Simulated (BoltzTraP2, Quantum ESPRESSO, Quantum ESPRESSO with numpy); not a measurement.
The hole mobility against temperature computed for MgS, space group F-43m.

Method: DFT PBEsol, scalar-relativistic, plane waves, GBRV ultrasoft pseudopotentials (Quantum ESPRESSO with numpy post-processing). Settings: ε∞ 4.21, ε static 6.777, LO energy 52.33 meV, effective (Hellwarth-Biaggio B), longitudinal modulus 85.4 GPa, potential reference deepest semicore band, electron DOS mass 0.25 m_e, one valley and band, electron conductivity mass 0.25 m_e, electron valleys or bands 1, electron deformation potential 1.83 eV (0.5 at least), hole DOS mass 2.91 m_e, one valley and band, hole conductivity mass 1.45 m_e, hole valleys or bands 3, hole deformation potential 6.07 eV (0.5 at least). The relaxation-time mobilities include in-scattering, computed again from the inputs after a first pass without it. The continuum model cannot tell whether a carrier traps itself on a few atoms, as holes do in many halides and oxides. Two models stand side by side: the polaron model dresses the carrier and counts polar modes alone, while the relaxation-time model keeps the bare mass and adds acoustic and impurity scattering, so their mobilities need not agree. Hellwarth's formula also reads low where kT is well under the phonon energy, by about 3kT/2ħω.

Models at n = N_ionised = 1e16 cm^-3; no intervalley or optical deformation scattering. The hole mobility by temperature; values in cm²/Vs:

| temperature (K) | Hellwarth polaron | acoustic | polar optical | impurity | total |
| --- | --- | --- | --- | --- | --- |
| 100 | 170 | 102 | 1570 | 2550 | 81.8 |
| 150 | 31.4 | 55.7 | 196 | 4200 | 39.1 |
| 200 | 14.1 | 36.1 | 63.9 | 6020 | 21.2 |
| 300 | 6.62 | 19.7 | 19.2 | 10100 | 9.27 |
| 400 | 4.64 | 12.8 | 10.4 | 14600 | 5.58 |
| 500 | 3.77 | 9.14 | 7.25 | 19500 | 3.96 |
| 700 | 2.97 | 5.52 | 4.93 | 30300 | 2.52 |

What are the main numbers here, and why do they look so?

The hole mobility is 6.62 cm²/Vs at 300 K (Hellwarth polaron); 19.7 cm²/Vs at 300 K (acoustic), going as T^-1.5 above 200 K; 19.2 cm²/Vs at 300 K (polar optical). More phonons scatter more, so the phonon-limited mobility falls as the temperature rises.

Measured cost of this study's runs, whether or not they are used above (PBEsol, MgS, 2 atoms), on shared hosts:

| program | run | k-mesh | cutoff | dense mesh | hardware | runs | wall time |
| --- | --- | --- | --- | --- | --- | --- | --- |
| Quantum ESPRESSO's pw.x | SCF | 6×6×6 | 45 Ry | – | 4 MPI ranks of Arm Neoverse V2 | 6 | 2.4 to 3.8 s each |
| Quantum ESPRESSO's pw.x | cell relaxation | 6×6×6 | 45 Ry | – | 4 MPI ranks of Arm Neoverse V2 | 1 | 11 s |
| Quantum ESPRESSO's pw.x | states at fixed density | 20×20×20 | 45 Ry | 20×20×20 | 4 MPI ranks of Arm Neoverse V2 | 1 | 18 s |
| Quantum ESPRESSO's pw.x | bands at fixed density | – | 45 Ry | – | 4 MPI ranks of Arm Neoverse V2 | 8 | 1.3 to 15 s each |
| BoltzTraP2 | BoltzTraP2 interpolation and integration | – | – | 20×20×20 | 4 threads of Arm Neoverse V2 | 1 | 6 s |
| Quantum ESPRESSO's pw.x | relaxation of atoms | 6×6×6 | 45 Ry | – | 4 MPI ranks of Arm Neoverse V2 | 2 | 11 to 13 s each |
| Quantum ESPRESSO's ph.x | phonons by linear response | 6×6×6 | 45 Ry | – | 4 MPI ranks of Arm Neoverse V2 | 1 | 39 s |
| Quantum ESPRESSO's dynmat.x | zone-centre modes, IR and Raman | 6×6×6 | 45 Ry | – | 1 thread of Arm Neoverse V2 | 2 | 0.47 s each |

Each time is that of one step. Some steps read the files of earlier runs, which need not all be listed here.

[Hosts, paths, dates, database ids (printed as entryN), source tags and the programs' standing remarks are cut or masked in the printed files.]

[This study's Quantum ESPRESSO runs used version 7.5.]
